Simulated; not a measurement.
# AlN (P6_3mc): Sc_Al, q = 0

One charge state (0) of a substitutional impurity in AlN (P6_3mc), run in a cell of 72 host atoms with 1 Al taken out and 1 Sc put in.

Method: plane-wave PAW DFT, r2SCAN and HSE06; relaxation and single points of a defect supercell.

### Step 1. The structure

The cell holds 72 atoms: 35 Al, 36 N and 1 Sc. Cell: a = 9.320 Å, b = 9.320 Å, c = 9.956 Å, α = 90.0°, β = 90.0°, γ = 120.0°. It derives from AlN (space group P6_3mc). Nearest the centre at fractional (0.444, 0.556, 0.500): Sc34 at 0.00 Å, N11 at 1.89 Å, N43 at 1.89 Å, N35 at 1.89 Å, N40 at 1.90 Å, Al9 at 3.07 Å, Al13 at 3.07 Å, Al41 at 3.07 Å.

Coordinates:

```xyz
72
Lattice="9.3196 0.0000 0.0000 -4.6598 8.0710 0.0000 0.0000 0.0000 9.9565" Properties=species:S:1:pos:R:3 pbc="T T T"
Al    1.5533    0.8968    2.4852
Al    0.0000    1.7936    4.9743
N     1.5533    0.8968    4.3848
N     0.0000    1.7936    1.8957
Al    1.5533    0.8968    7.4634
Al    0.0000    1.7936    9.9525
N     1.5533    0.8968    9.3631
N     0.0000    1.7936    6.8739
Al    0.0000    3.5871    2.4852
Al   -1.5533    4.4839    4.9743
N     0.0000    3.5871    4.3848
N    -1.5533    4.4839    1.8957
Al    0.0000    3.5871    7.4634
Al   -1.5533    4.4839    9.9525
N     0.0000    3.5871    9.3631
N    -1.5533    4.4839    6.8739
Al   -1.5533    6.2774    2.4852
Al   -3.1065    7.1742    4.9743
N    -1.5533    6.2774    4.3848
N    -3.1065    7.1742    1.8957
Al   -1.5533    6.2774    7.4634
Al   -3.1065    7.1742    9.9525
N    -1.5533    6.2774    9.3631
N    -3.1065    7.1742    6.8739
Al    4.6598    0.8968    2.4852
Al    3.1065    1.7936    4.9743
N     4.6598    0.8968    4.3848
N     3.1065    1.7936    1.8957
Al    4.6598    0.8968    7.4634
Al    3.1065    1.7936    9.9525
N     4.6598    0.8968    9.3631
N     3.1065    1.7936    6.8739
Al    3.1065    3.5871    2.4852
Sc    1.5533    4.4839    4.9743
N     3.1065    3.5871    4.3848
N     1.5533    4.4839    1.8957
Al    3.1065    3.5871    7.4634
Al    1.5533    4.4839    9.9525
N     3.1065    3.5871    9.3631
N     1.5533    4.4839    6.8739
Al    1.5533    6.2774    2.4852
Al    0.0000    7.1742    4.9743
N     1.5533    6.2774    4.3848
N     0.0000    7.1742    1.8957
Al    1.5533    6.2774    7.4634
Al    0.0000    7.1742    9.9525
N     1.5533    6.2774    9.3631
N     0.0000    7.1742    6.8739
Al    7.7663    0.8968    2.4852
Al    6.2130    1.7936    4.9743
N     7.7663    0.8968    4.3848
N     6.2130    1.7936    1.8957
Al    7.7663    0.8968    7.4634
Al    6.2130    1.7936    9.9525
N     7.7663    0.8968    9.3631
N     6.2130    1.7936    6.8739
Al    6.2130    3.5871    2.4852
Al    4.6598    4.4839    4.9743
N     6.2130    3.5871    4.3848
N     4.6598    4.4839    1.8957
Al    6.2130    3.5871    7.4634
Al    4.6598    4.4839    9.9525
N     6.2130    3.5871    9.3631
N     4.6598    4.4839    6.8739
Al    4.6598    6.2774    2.4852
Al    3.1065    7.1742    4.9743
N     4.6598    6.2774    4.3848
N     3.1065    7.1742    1.8957
Al    4.6598    6.2774    7.4634
Al    3.1065    7.1742    9.9525
N     4.6598    6.2774    9.3631
N     3.1065    7.1742    6.8739
```

Screening for the image-charge correction: ε∞ = (4.49, 4.49, 4.72), ε0 = (8.15, 8.15, 9.65), computed on the host (DFPT, PBEsol, on the r2SCAN cell), and a cell off the functional's own equilibrium shifts the ionic part.

The cell's shortest repeat is 9.3 Å.

### Step 2. Relaxing the atoms, r2SCAN

Random displacements of about 0.05 Å break the site symmetry at the start, so that the relaxation can reach a distorted minimum if there is one. Forces are taken at one point at (¼, ¼, ¼).

Input file q0.relax/input.yaml:

```yaml
crystal:
  lattice:
    - [3.10652185, 3.0e-08, 0.0]
    - [-1.55326095, 2.69032682, 0.0]
    - [0.0, 0.0, 4.97823886]
  atoms:
    - { symbol: Al, position: [0.666667, 0.333333, 0.499203] }
    - { symbol: Al, position: [0.333333, 0.666667, 0.999203] }
    - { symbol: "N", position: [0.666667, 0.333333, 0.880797] }
    - { symbol: "N", position: [0.333333, 0.666667, 0.380797] }
  supercell: [3, 3, 2]
  defects: [{ substitution: { at: 33, symbol: Sc } }]
basis:
  ecutwfc: 500
  xc_grid: 2
hamiltonian:
  xc: r2scan
  pseudopotentials: { kind: paw, paw: { folder: soft_1 } }
kpoints:
  mp_grid: { grid: [1, 1, 1], shift: [0.25, 0.25, 0.25] }
scf:
  occupations: { method: fixed }
  max_iter: 100
output:
  forces: true
  charged_corrections:
    epsilon: [4.49, 4.49, 4.72]
    static_epsilon: [8.15, 8.15, 9.65]
    defect_position: [0.444444, 0.555556, 0.499602]
relax:
  f_tol: 0.02
  max_steps: 60
  random_displacement: { amplitude: 0.05, seed: 216 }
checkpoint:
  write: "../q0.relax.run"
  compress: false
  write_wavefunctions: true
  write_every: 100000
```

Launch:

```
> dft run input.yaml --threads 8 --pin off --max-ram 18841MiB --backend cpu --events-out ev --progress --plain --runs-dir out
```

Numbers of over 12 decimals in the logs are rounded to 6 here.

What it wrote:

```text
[... repeated set-up lines and file paths are left out, and long positions are rounded to six places ...]
Engine: dft, aarch64-unknown-linux-gnu
Pseudopotentials: kind: paw
Pseudopotential: Al, paw, valence charge 3, recommended cutoff 500 eV (meta_gga), soft_1/Al.paw
Pseudopotential: N, paw, valence charge 5, recommended cutoff 500 eV (meta_gga), soft_1/N.paw
Pseudopotential: Sc, paw, valence charge 11, recommended cutoff 500 eV (meta_gga), soft_1/Sc.paw
Functional definition: r2SCAN
  parameter k0 = 0.174
  parameter k1 = 0.065
  parameter a1 = 4.9479
  exchange = r2scan_x(k0 = k0, k1 = k1, a1 = a1)
  correlation = r2scan_c
Crystal: 72 atoms, lattice volume = 748.907 Å³
Basis set: ecut = 500 eV, 18913 PW (Γ), exchange–correlation on 144×144×150 points (8 copies of the dense FFT grid, shifted against one another)
Bands: 220, of which v1, the nominal top of the filled ones, is band 148 counted from 1 (147 counted from 0)
Symmetry: 1 space group operations
k-points: 1
Non-local potential: Al, projectors of the file, l = 0: 2, l = 1: 2, l = 2: 1
Non-local potential: N, projectors of the file, l = 0: 2, l = 1: 2, l = 2: 1
Non-local potential: Sc, projectors of the file, l = 0: 3, l = 1: 2, l = 2: 3, l = 3: 1
PAW form: soft (Blöchl's): semilocal exchange-correlation on the pseudo side does not see the compensation charge
PAW frozen core: Al, regenerated for the run's functional (the file was generated under x = pbe(κ = 0.804, μ = 0.219515), c = pbe(β = 0.066725))
PAW frozen core: N, regenerated for the run's functional (the file was generated under x = pbe(κ = 0.804, μ = 0.219515), c = pbe(β = 0.066725))
PAW frozen core: Sc, regenerated for the run's functional (the file was generated under x = pbe(κ = 0.804, μ = 0.219515), c = pbe(β = 0.066725))
PAW one-centre angular grid: Al, 302 points (default); XC on 160 Gauss nodes
PAW one-centre angular grid: N, 302 points (default); XC on 160 Gauss nodes
PAW one-centre angular grid: Sc, 590 points (default); XC on 224 Gauss nodes
Initial density: superposition of atomic densities (chi_scale 0.1, normalization cell, long waves kept (reshape's long-wave potential 0.23 eV rms))
Initial wavefunctions: pseudopotential atomic-orbital guess
Functional: x = r2scan, c = r2scan; τ floored in thin density (d = 2e-4 eV/Å³)
SCF iter   1: F=—  HF=-35062.977146 eV  |F-HF|=—  |Δ(HF+E_count)|=         —  Δρ=1.35e-1  dr2=1.75e2  dr2_τ=1.95e1  ethr=3.10e-3  ⟨swp⟩=4.0  Hψ=749  notcnv=0  defer=70
preconditioner: auto → Resta (q_TF=auto, 2.337 Å⁻¹)  ε∞=3.4  [insulator: Δε(μ)=4.287 eV  Ē_g=14.860 eV  n_scr=162 (ndim 8)  ℏωp=23.0 eV  f_vac=0.000  ε∞_Penn≈3.4]
SCF iter   2: F=—  HF=-35019.226703 eV  |F-HF|=—  |Δ(HF+E_count)|=    4.38e1  Δρ=4.72e-2  dr2=1.36e1  dr2_τ=3.48e0  ethr=3.10e-3  ⟨swp⟩=4.0  Hψ=392  notcnv=0  defer=65
SCF iter   3: F=—  HF=-35022.628528 eV  |F-HF|=—  |Δ(HF+E_count)|=    3.40e0  Δρ=2.36e-2  dr2=2.75e0  dr2_τ=1.62e-1  ethr=3.10e-3  ⟨swp⟩=3.0  Hψ=449  notcnv=0  defer=67
SCF iter   4: F=—  HF=-35022.969677 eV  |F-HF|=—  |Δ(HF+E_count)|=   3.41e-1  Δρ=3.78e-3  dr2=9.60e-2  dr2_τ=1.98e-2  ethr=9.30e-4  ⟨swp⟩=3.0  Hψ=307  notcnv=0  defer=68
SCF iter   5: F=—  HF=-35022.960014 eV  |F-HF|=—  |Δ(HF+E_count)|=   9.66e-3  Δρ=9.06e-4  dr2=4.42e-3  dr2_τ=5.76e-4  ethr=3.24e-5  ⟨swp⟩=4.0  Hψ=309  notcnv=0  defer=70
SCF iter   6: F=—  HF=-35022.960816 eV  |F-HF|=—  |Δ(HF+E_count)|=   8.03e-4  Δρ=4.08e-4  dr2=1.24e-3  dr2_τ=1.84e-4  ethr=1.49e-6  ⟨swp⟩=2.0  Hψ=337  notcnv=0  defer=70
SCF iter   7: F=—  HF=-35022.960628 eV  |F-HF|=—  |Δ(HF+E_count)|=   1.89e-4  Δρ=9.04e-5  dr2=6.34e-5  dr2_τ=4.79e-6  ethr=4.20e-7  ⟨swp⟩=2.0  Hψ=303  notcnv=0  defer=70
SCF iter   8: F=-35022.960637 eV  HF=-35022.960637 eV  |F-HF|=2.73e-7  |Δ(HF+E_count)|=   9.83e-6  Δρ=1.91e-5  dr2=2.02e-6  dr2_τ=2.73e-7  ethr=3.38e-9  ⟨swp⟩=4.0  Hψ=566  notcnv=0
SCF 1 converged in 8 iterations: F = -35022.960637 eV  dr2 = 2.02e-6
  greatest PAW one-centre occupation: 0.998 electrons in one spin orbital (limit 2), on the Sc atom at site 33 (counted from 0), in its partial waves of l = 0
relax step   1: F+E_penalty+E_count = -35022.96063709 eV  Δ(F+E_penalty+E_count) = +0.000e0 eV  max|allowed force component| = 4.853e0 eV/Å  Δτ_max = 0.0000 Å  (8 SCF iters, dr2 threshold 1.00e-5 eV, accepted)
[... the SCF cycles and remarks between the steps are left out from here to the last step ...]
relax step   2: F+E_penalty+E_count = -35025.59517911 eV  Δ(F+E_penalty+E_count) = -2.635e0 eV  max|allowed force component| = 1.566e0 eV/Å  Δτ_max = 0.1346 Å  (6 SCF iters, dr2 threshold 1.00e-4 eV, accepted)
relax step   3: F+E_penalty+E_count = -35026.35958285 eV  Δ(F+E_penalty+E_count) = -7.644e-1 eV  max|allowed force component| = 2.694e-1 eV/Å  Δτ_max = 0.0721 Å  (6 SCF iters, dr2 threshold 1.00e-4 eV, accepted)
relax step   4: F+E_penalty+E_count = -35026.36620222 eV  Δ(F+E_penalty+E_count) = -6.619e-3 eV  max|allowed force component| = 2.001e-1 eV/Å  Δτ_max = 0.0158 Å  (5 SCF iters, dr2 threshold 4.53e-6 eV, accepted)
relax step   5: F+E_penalty+E_count = -35026.36961177 eV  Δ(F+E_penalty+E_count) = -3.410e-3 eV  max|allowed force component| = 1.879e-2 eV/Å  Δτ_max = 0.0086 Å  (4 SCF iters, dr2 threshold 2.50e-6 eV, accepted)
iter 1 solved again at ethr=7.72e-10 eV; its pass at ethr=3.10e-3 eV (dr2=2.29e-6 eV) is discarded
SCF iter   1: F=—  HF=-35026.369612 eV  |F-HF|=—  |Δ(HF+E_count)|=         —  Δρ=1.87e-5  dr2=2.29e-6  dr2_τ=2.25e-7  ethr=7.72e-10  ⟨swp⟩=1.0  Hψ=507  notcnv=0  defer=67
SCF iter   2: F=—  HF=-35026.369612 eV  |F-HF|=—  |Δ(HF+E_count)|=   1.51e-7  Δρ=1.05e-5  dr2=7.23e-7  dr2_τ=3.84e-8  ethr=7.72e-10  ⟨swp⟩=2.0  Hψ=262  notcnv=0  defer=67
SCF iter   3: F=—  HF=-35026.369612 eV  |F-HF|=—  |Δ(HF+E_count)|=   1.96e-7  Δρ=4.43e-6  dr2=1.50e-7  dr2_τ=2.42e-8  ethr=2.44e-10  ⟨swp⟩=2.0  Hψ=268  notcnv=0  defer=67
SCF iter   4: F=-35026.369612 eV  HF=-35026.369612 eV  |F-HF|=5.46e-10  |Δ(HF+E_count)|=   4.23e-9  Δρ=6.27e-7  dr2=2.19e-9  dr2_τ=2.16e-10  ethr=3.38e-11  ⟨swp⟩=3.0  Hψ=520  notcnv=0
SCF 6 converged in 4 iterations: F = -35026.369612 eV  dr2 = 2.19e-9
relax step   6: F+E_penalty+E_count = -35026.36961239 eV  Δ(F+E_penalty+E_count) = -6.250e-7 eV  max|allowed force component| = 1.990e-2 eV/Å  Δτ_max = 0.0000 Å  (4 SCF iters, accepted)
NSCF: frozen V_eff on 1 k-points
the band table was solved once a step of the walk had ended and its energy, with any forces and stress, was formed, with the checks that follow a solve (1216 applications of the Hamiltonian). They found nothing against the state; [...]
iter 1 solved again at ethr=1.00e-12 eV; its pass at ethr=3.10e-3 eV (dr2=2.24e-9 eV) is discarded
SCF iter   1: F=—  HF=-35026.369612 eV  |F-HF|=—  |Δ(HF+E_count)|=         —  Δρ=6.27e-7  dr2=2.19e-9  dr2_τ=2.16e-10  ethr=1.00e-12  ⟨swp⟩=2.0  Hψ=731  notcnv=0
SCF iter   2: F=-35026.369612 eV  HF=-35026.369612 eV  |F-HF|=4.29e-10  |Δ(HF+E_count)|=  5.75e-10  Δρ=3.39e-7  dr2=6.35e-10  dr2_τ=3.97e-11  ethr=1.00e-12  ⟨swp⟩=2.0  Hψ=372  notcnv=0
SCF 7 converged in 2 iterations: F = -35026.369612 eV  dr2 = 6.35e-10
NSCF: frozen V_eff on 1 k-points
the band table was solved once a step of the walk had ended and its energy, with any forces and stress, was formed, with the checks that follow a solve (774 applications of the Hamiltonian). They found nothing against the state; [...]
SCF converged after 2 iterations
Free energy (F): -35026.369612 eV
Harris-Foulkes:  -35026.369612 eV  (|F-HF|=4.29e-10)
Internal energy: -35026.369612 eV  (E = F + TS)
E sigma→0 (E₀):  -35026.369612 eV
Fermi energy:    6.830204 eV
--- Per-component energies (eV) ---
  E_band       = 263.710179
  E_kinetic    = 5874.909370
  E_local      = -8673.436153  (includes V_loc(G=0)·N_el)
  E_nonlocal   = 1702.544471
  E_hartree    = 3261.388075
  E_xc         = -3517.975030
  E_vxc        = -4333.753206  (∫ρ·V_xc dr)
  E_paw        = -22304.085402  (= ΣΔE_a)
  E_vpaw       = -1062.206076  (= ΣTr[D̂ρ^β])
  E_aug_tail   = 0.000420  (compensation charges beyond the density's cutoff)
  E_vtau       = 232.875221  (kinetic-family band-sum trace: ∫τ·v_τ [+ j·A + Jᵃ·Aᵃ] dr)
  E_ewald      = -11366.308756
  E_core_change = -3.406608  (= ΣΔE_core)
  E_smearing   = -0.000000  (= −TS)
  E_closure    = 0.000000  (closes the sum)
  Σ components = -35026.369612   (vs F -35026.369612, Δ=0.00e0)
--- Forces (eV/Å), atoms counted from 1 ---
  atom   1  Al     0.00223898    -0.00322349     0.00357443
  atom   2  Al    -0.00028943     0.00578525     0.00390780
  [... 6 atoms left out ...]
  atom   9  Al    -0.00436184    -0.00321231    -0.01008635
  [... 1 atom left out ...]
  atom  11  N      0.00855798    -0.00137970     0.00436741
  [... 1 atom left out ...]
  atom  13  Al     0.00784973     0.00198748    -0.00261674
  [... 20 atoms left out ...]
  atom  34  Sc    -0.00468970     0.00561828    -0.02035201
  atom  35  N     -0.00518847     0.00163531     0.00742699
  [... 1 atom left out ...]
  atom  37  Al    -0.00558973     0.00012618    -0.00643763
  [... 2 atoms left out ...]
  atom  40  N     -0.00085743    -0.00050391     0.00140608
  atom  41  Al    -0.00198610     0.00317305    -0.00394137
  [... 1 atom left out ...]
  atom  43  N      0.00261656    -0.00298384     0.00481138
  [... 1 atom left out ...]
  atom  45  Al     0.00035064    -0.00346212    -0.00206898
  [... 27 atoms left out ...]
  max |Σ_I F_I| component: 3.36e-2 eV/Å
--- Band table (eV) ---
  k-point 0: bands = ["-41.5102", "-19.3724", "-19.3698", "-19.3495", [... 212 left out ...] "17.8682", "17.9069", "17.9205", "17.9875"]
--- Relaxed structure (6 steps of the walk, 6 accepted, 0 SCFs on fresh bases) ---
  F+E_penalty+E_count = -35026.36961239 eV   max|allowed force component| = 1.990e-2 eV/Å
  atoms:
    - { symbol: Al, position: [0.222095, 0.111494, 0.249921] }
    - { symbol: Al, position: [0.107610, 0.220391, 0.499834] }
    [... 6 atoms left out ...]
    - { symbol: Al, position: [0.217847, 0.442848, 0.247245] }
    [... 1 atom left out ...]
    - { symbol: N, position: [0.203942, 0.436227, 0.435220] }
    [... 1 atom left out ...]
    - { symbol: Al, position: [0.220680, 0.444218, 0.753548] }
    [... 20 atoms left out ...]
    - { symbol: Sc, position: [0.444590, 0.555611, 0.495342] }
    - { symbol: N, position: [0.564395, 0.435910, 0.435148] }
    [... 1 atom left out ...]
    - { symbol: Al, position: [0.556232, 0.444149, 0.753684] }
    [... 2 atoms left out ...]
    - { symbol: N, position: [0.444574, 0.555801, 0.702887] }
    - { symbol: Al, position: [0.557470, 0.782436, 0.247228] }
    [... 1 atom left out ...]
    - { symbol: N, position: [0.564062, 0.796277, 0.435245] }
    [... 1 atom left out ...]
    - { symbol: Al, position: [0.556116, 0.779640, 0.753543] }
    [... 27 atoms left out ...]
```

Run time: 45 s. Hardware: 8 threads of Arm Neoverse V1, shared host; peak memory 1.7 GiB.

The steps of the relaxation:

| step | energy less that of the first step (eV) | largest force component (eV/Å) |
| --- | --- | --- |
| 1 | 0.0000 | 4.8534 |
| 2 | -2.6345 | 1.5661 |
| 3 | -3.3989 | 0.2694 |
| 4 | -3.4056 | 0.2001 |
| 5 | -3.4090 | 0.0188 |
| 6 | -3.4090 | 0.0199 |

The atoms that moved most (Å, from the sites as typed, ahead of the random displacement, the mean shift of all atoms taken out):

| atom | dx | dy | dz | length |
| --- | --- | --- | --- | --- |
| N11 | -0.129 | -0.070 | -0.054 | 0.156 |
| N43 | -0.004 | 0.146 | -0.054 | 0.155 |
| N35 | 0.125 | -0.072 | -0.055 | 0.155 |
| N40 | 0.003 | -0.002 | 0.122 | 0.122 |
| Al33 | 0.031 | -0.018 | -0.028 | 0.046 |
| Sc34 | 0.004 | -0.003 | -0.045 | 0.045 |
| Al9 | -0.030 | -0.016 | -0.026 | 0.043 |
| Al41 | -0.001 | 0.034 | -0.026 | 0.043 |

The largest force component ends at 0.0199 eV/Å, within the tolerance of 0.02 eV/Å. The energy fell by 3.41 eV, counted from the randomly displaced start.

Neighbours of Sc34 at the end:

| atom | distance (Å) |
| --- | --- |
| N35 | 2.024 |
| N11 | 2.032 |
| N43 | 2.033 |
| N40 | 2.066 |
| N36 | 2.994 |
| Al33 | 3.073 |
| Al9 | 3.074 |
| Al41 | 3.075 |
| Al26 | 3.130 |
| Al58 | 3.131 |
| Al2 | 3.133 |
| Al66 | 3.133 |

(Continued in part 2 of 2.)

[Logs are printed without paths, hosts, clocks, repeated set-up lines and the standing remarks that a program may print on its own settings, such as how far it seeks lower states.]

[Hosts, paths, dates, database ids (printed as entryN), source tags and the programs' standing remarks are cut or masked in the printed files.]

[A defect's name tells the site on which it was built; relaxed atoms can leave that site.]

[For some hosts the program warned that the k-mesh of the response run may be too coarse for force constants and the static dielectric constant; such warnings are not shown here.]
